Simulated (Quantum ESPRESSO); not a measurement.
# Bands by layer and vacuum level of monolayer H-MoS2, part 3 of 3

Aim: the bands that angle-resolved photoemission would see on monolayer H-MoS2, and the vacuum level.

What experiments report for this system:
- Band energy, valence band maximum at K above that at Gamma: 0.16 eV (scanning tunnelling spectroscopy; monolayer grown on HOPG; 77 K; Difference of STS thresholds assigned to K and Gamma; monolayer on graphite). “Determination of band alignment in the single-layer MoS2/WSe2 heterojunction”, 2015, pmc:4518320.
- Spin–orbit splitting, valence band splitting at K: 144 meV (ARPES, EDC fit, hv=31 eV; MBE-grown epitaxial monolayer islands on graphene/Ir(111); 20 K; From a fit to the energy distribution curve at K; supported on graphene/Ir(111)). “Narrow photoluminescence peak of epitaxial MoS2 on graphene/Ir(111)”, 2018, arxiv:1809.01886.
- Spin–orbit splitting, valence band splitting at K: 149 meV (nano-ARPES; CVD-grown monolayer transferred onto Au film, annealed in UHV; monolayer transferred onto Au film, substrate interaction renormalizes the bands; not freestanding). “Spectral functions of CVD grown MoS2 monolayers after chemical transfer onto Au surface”, 2020, arxiv:2008.02548.

Quantum ESPRESSO 7.5; DFT, PBE, plane waves, ultrasoft GBRV pseudopotentials, scalar-relativistic (the session's first sound run).

So far. Step 2 (The crystal that the slab is cut from: self-consistent …): At this level the gap is 0.89 eV on the k-mesh of the self-consistent run, which can miss the band edges. Step 11 (With spin–orbit coupling): The path shows a direct gap of 1.65 eV (valence top at K, conduction bottom at K).

## 14. With PBEsol

File bands.in:

```
&control
  calculation = 'bands'
  prefix = 'pes'
  outdir = './tmp'
  pseudo_dir = './pp'
  verbosity = 'high'
/
&system
  ibrav = 0
  nat = 3
  ntyp = 2
  ecutwfc = 40.0
  ecutrho = 200.0
  occupations = 'smearing'
  nbnd = 21
  smearing = 'fd'
  degauss = 0.00147
/
&electrons
  conv_thr = 3e-09
  mixing_beta = 0.3
  electron_maxstep = 120
  mixing_mode = 'local-TF'
  diago_full_acc = .true.
/
ATOMIC_SPECIES
S 32.0600 s_pbesol_v1.4.uspp.F.UPF
Mo 95.9500 mo_pbesol_v1.uspp.F.UPF
CELL_PARAMETERS angstrom
 3.168999940 0.000000000 0.000000000
 -1.584499970 2.744433170 0.000000000
 0.000000000 0.000000000 18.130295470
ATOMIC_POSITIONS crystal
S 0.666666670 0.333333330 0.586144250
Mo 0.333333330 0.666666670 0.500000000
S 0.666666670 0.333333330 0.413855750
K_POINTS crystal
48
 0.33333333 0.33333333 0.00000000 1
 0.31666667 0.31666667 0.00000000 1
 0.30000000 0.30000000 0.00000000 1
 0.28333333 0.28333333 0.00000000 1
 0.26666667 0.26666667 0.00000000 1
 0.25000000 0.25000000 0.00000000 1
 ! [... 40 more points ...]
 0.36666667 0.26666667 0.00000000 1
 0.35000000 0.30000000 0.00000000 1
```

Run with:

```console
$ OMP_NUM_THREADS=1 mpirun -n 8 pw.x -nk 8 -in bands.in > bands.out
```

It took 13 s on 8 MPI ranks of Arm Neoverse V1, shared host; 1.7 min of CPU time.

A(k,E), total over k along the path and E. Zero: valence-band maximum.

Values in eV⁻¹, 12 rows by 16 columns, each cell a mean:
```
1.03 0.36 0.18 0.66 0.95 0.35 0.28 0.24 0.66 1.04 1.44 1.29 1.16 1.65 1.03 1.04
1.06 1.81 1.96 1.85 2.06 3.48 3.72 3.69 2.87 1.84 1.20 1.22 1.36 1.36 1.18 1.03
1.00 0.96 1.00 1.16 1.00 0.27 0.15 0.17 0.58 1.18 1.24 0.83 0.67 0.67 0.94 1.00
0.11 0.06 0.06 0.08 0.08 0.08 0.09 0.08 0.08 0.07 0.06 0.06 0.06 0.06 0.07 0.11
0.97 0.75 0.16 0.16 0.74 1.00 0.98 0.99 0.93 0.28 0.09 0.12 0.25 0.74 0.92 0.97
0.09 0.40 1.69 1.89 1.32 1.10 1.15 1.15 1.12 1.72 1.91 1.94 1.79 0.75 0.16 0.09
0.97 0.94 0.76 1.07 1.46 1.95 2.11 2.00 1.89 1.62 1.19 1.04 1.02 1.59 1.27 0.98
1.19 1.82 1.32 1.15 1.77 1.98 1.82 1.90 1.77 0.90 1.02 1.00 0.98 1.01 1.68 1.32
1.86 1.24 1.61 1.94 0.89 0.12 0.07 0.08 0.46 1.65 1.74 1.10 1.04 1.08 1.09 1.74
1.18 1.66 1.53 0.99 0.78 0.17 0.07 0.10 0.48 0.95 0.89 1.07 1.05 1.07 1.16 1.19
0.89 0.41 0.20 0.09 0.25 0.85 0.96 0.93 0.56 0.13 0.47 0.97 0.97 1.01 0.90 0.90
0.04 0.03 0.03 0.02 0.02 0.03 0.04 0.03 0.02 0.02 0.03 0.04 0.06 0.05 0.04 0.04
```
Columns: k along the path (Å⁻¹) from 0 to 3.13; rows upwards: E (eV) from -7.11 to 4.2.

Peaks of A(k,E) at the labelled points: for each region the eleven nearest the zero at most, each over 6 % of that point's highest, and the highest may be left out; weight and spread sum the levels within three half widths or 0.3 eV, so near peaks share levels. Peaks of the spectral function, the first 40 of 81 rows:

| point | weight on | E (eV) | A (1/eV) | weight near the peak | rms spread of levels (eV) |
| --- | --- | --- | --- | --- | --- |
| K | total | -5.45 | 3.996 | 1 | 0 |
| K | total | -4.63 | 4.144 | 1 | 0 |
| K | total | -4.11 | 4.185 | 1 | 0 |
| K | total | -3.53 | 4.139 | 1 | 0 |
| K | total | -2.89 | 4.114 | 1 | 0 |
| K | total | -2.13 | 4.046 | 1 | 0 |
| K | total | -0.01 | 3.95 | 1 | 0 |
| K | total | 1.73 | 3.986 | 1 | 0 |
| K | total | 3.05 | 4.062 | 1 | 0 |
| K | total | 3.61 | 4.071 | 1 | 0 |
| K | top | -5.45 | 0.979 | 0.244 | 0 |
| K | top | -4.63 | 1.314 | 0.319 | 0 |
| K | top | -4.11 | 1.186 | 0.283 | 0 |
| K | top | -3.53 | 1.113 | 0.267 | 0 |
| K | top | -2.89 | 1.596 | 0.392 | 0 |
| K | top | -2.13 | 1.216 | 0.3 | 0 |
| K | top | -0.01 | 0.452 | 0.114 | 0 |
| K | top | 1.73 | 0.226 | 0.055 | 0 |
| K | top | 3.05 | 1.18 | 0.295 | 0 |
| K | top | 3.61 | 0.593 | 0.143 | 0 |
| K | middle | -5.45 | 1.182 | 0.297 | 0 |
| K | middle | -4.63 | 0.64 | 0.149 | 0 |
| K | middle | -4.11 | 1.076 | 0.257 | 0 |
| K | middle | -3.53 | 1.647 | 0.407 | 0 |
| K | middle | -2.89 | 0.295 | 0.062 | 0 |
| K | middle | -2.13 | 1.169 | 0.29 | 0 |
| K | middle | -0.01 | 2.832 | 0.719 | 0 |
| K | middle | 1.73 | 2.958 | 0.745 | 0 |
| K | middle | 3.05 | 1.548 | 0.375 | 0 |
| K | middle | 3.61 | 2.436 | 0.603 | 0 |
| Γ | total | -5.65 | 3.935 | 1 | 0 |
| Γ | total | -2.59 | 8.02 | 2 | 0 |
| Γ | total | -1.77 | 4.528 | 1 | 0 |
| Γ | total | -1.47 | 8.266 | 2 | 0 |
| Γ | total | -0.01 | 4.025 | 1 | 0 |
| Γ | total | 2.83 | 8.523 | 4 | 0.134 |
| Γ | total | 3.09 | 8.596 | 4 | 0.134 |
| Γ | top | -5.65 | 0.852 | 0.217 | 0 |
| Γ | top | -2.59 | 0.992 | 0.244 | 0 |
| Γ | top | -1.77 | 1.32 | 0.308 | 0 |

Levels are drawn here with a half width of 0.08 eV, so heights of A(k,E) don't compare between steps with other widths.

## 15. Another try: self-consistent run

In this try the input is made faulty on purpose, to show what that does.

This step: DFT, PBE, plane waves, ultrasoft GBRV pseudopotentials, scalar-relativistic; changed: electron_maxstep = 3 (Quantum ESPRESSO 7.5).

File scf.in:

```
&control
  calculation = 'scf'
  prefix = 'pes'
  outdir = './tmp'
  pseudo_dir = './pp'
  tprnfor = .true.
/
&system
  ibrav = 0
  nat = 3
  ntyp = 2
  ecutwfc = 40.0
  ecutrho = 200.0
  occupations = 'smearing'
  nbnd = 21
  smearing = 'fd'
  degauss = 0.00147
/
&electrons
  conv_thr = 3e-09
  mixing_beta = 0.3
  electron_maxstep = 3
  mixing_mode = 'local-TF'
/
ATOMIC_SPECIES
S 32.0600 s_pbe_v1.4.uspp.F.UPF
Mo 95.9500 mo_pbe_v1.uspp.F.UPF
CELL_PARAMETERS angstrom
 3.168999940 0.000000000 0.000000000
 -1.584499970 2.744433170 0.000000000
 0.000000000 0.000000000 18.130295470
ATOMIC_POSITIONS crystal
S 0.666666670 0.333333330 0.586144250
Mo 0.333333330 0.666666670 0.500000000
S 0.666666670 0.333333330 0.413855750
K_POINTS automatic
12 12 1 0 0 0
```

Run with:

```console
$ OMP_NUM_THREADS=1 mpirun -n 8 pw.x -nk 8 -in scf.in > scf.out
```

Wall time 4.2 s (8 MPI ranks).

The run stopped without converging, so none of its numbers is a property of the system.

The fault put into the input: too few SCF iterations (electron_maxstep = 3).

## 16. What came out

```
ionisation potential          : 5.95 eV
electron affinity (Kohn–Sham) : 4.22 eV
```

**Reading.** The valence top of monolayer H-MoS2 lies 5.95 eV below the vacuum and the lowest empty level 4.22 eV without spin–orbit coupling (5.87 and 4.22 eV with it). The gap on the path is direct at K; with spin–orbit coupling it is direct at K, 1.65 eV. The scalar-relativistic gap is 0.83 eV wider than in the crystal as given, the usual direction, since the bands that disperse along the stacking narrow in few sheets; relaxation of the sheet may add to it. Against experiment, the valence top at K less that at Γ, with spin–orbit coupling, is 0.09 eV here and 0.16 eV measured (“Determination of band alignment in the single-layer MoS2/WSe2 heterojunction”, 2015, pmc:4518320), 0.07 eV lower in the calculation. Against experiment, the spin–orbit splitting of the valence top at K is 0.15 eV here and 0.14 eV measured (“Narrow photoluminescence peak of epitaxial MoS2 on graphene/Ir(111)”, 2018, arxiv:1809.01886), alike to 0.05 eV. The measured sheets lay on substrates, which the free-standing cell leaves out. The in-plane lattice is the parent's, not this functional's own, and band edges are sensitive to such strain. The affinity uses the Kohn–Sham gap, which is too small, so the true affinity is lower and the true ionisation potential usually higher.

[Logs are printed without paths, hosts, clocks, repeated set-up lines and the standing remarks that a program may print on its own settings, such as how far it seeks lower states.]

[Hosts, paths, dates, database ids (printed as entryN), source tags and the programs' standing remarks are cut or masked in the printed files.]

[Maps of the electrostatic potential energy from the unnamed code leave out the sawtooth potential of an applied field or a dipole correction, so their vacuum need not be flat; work functions include it.]
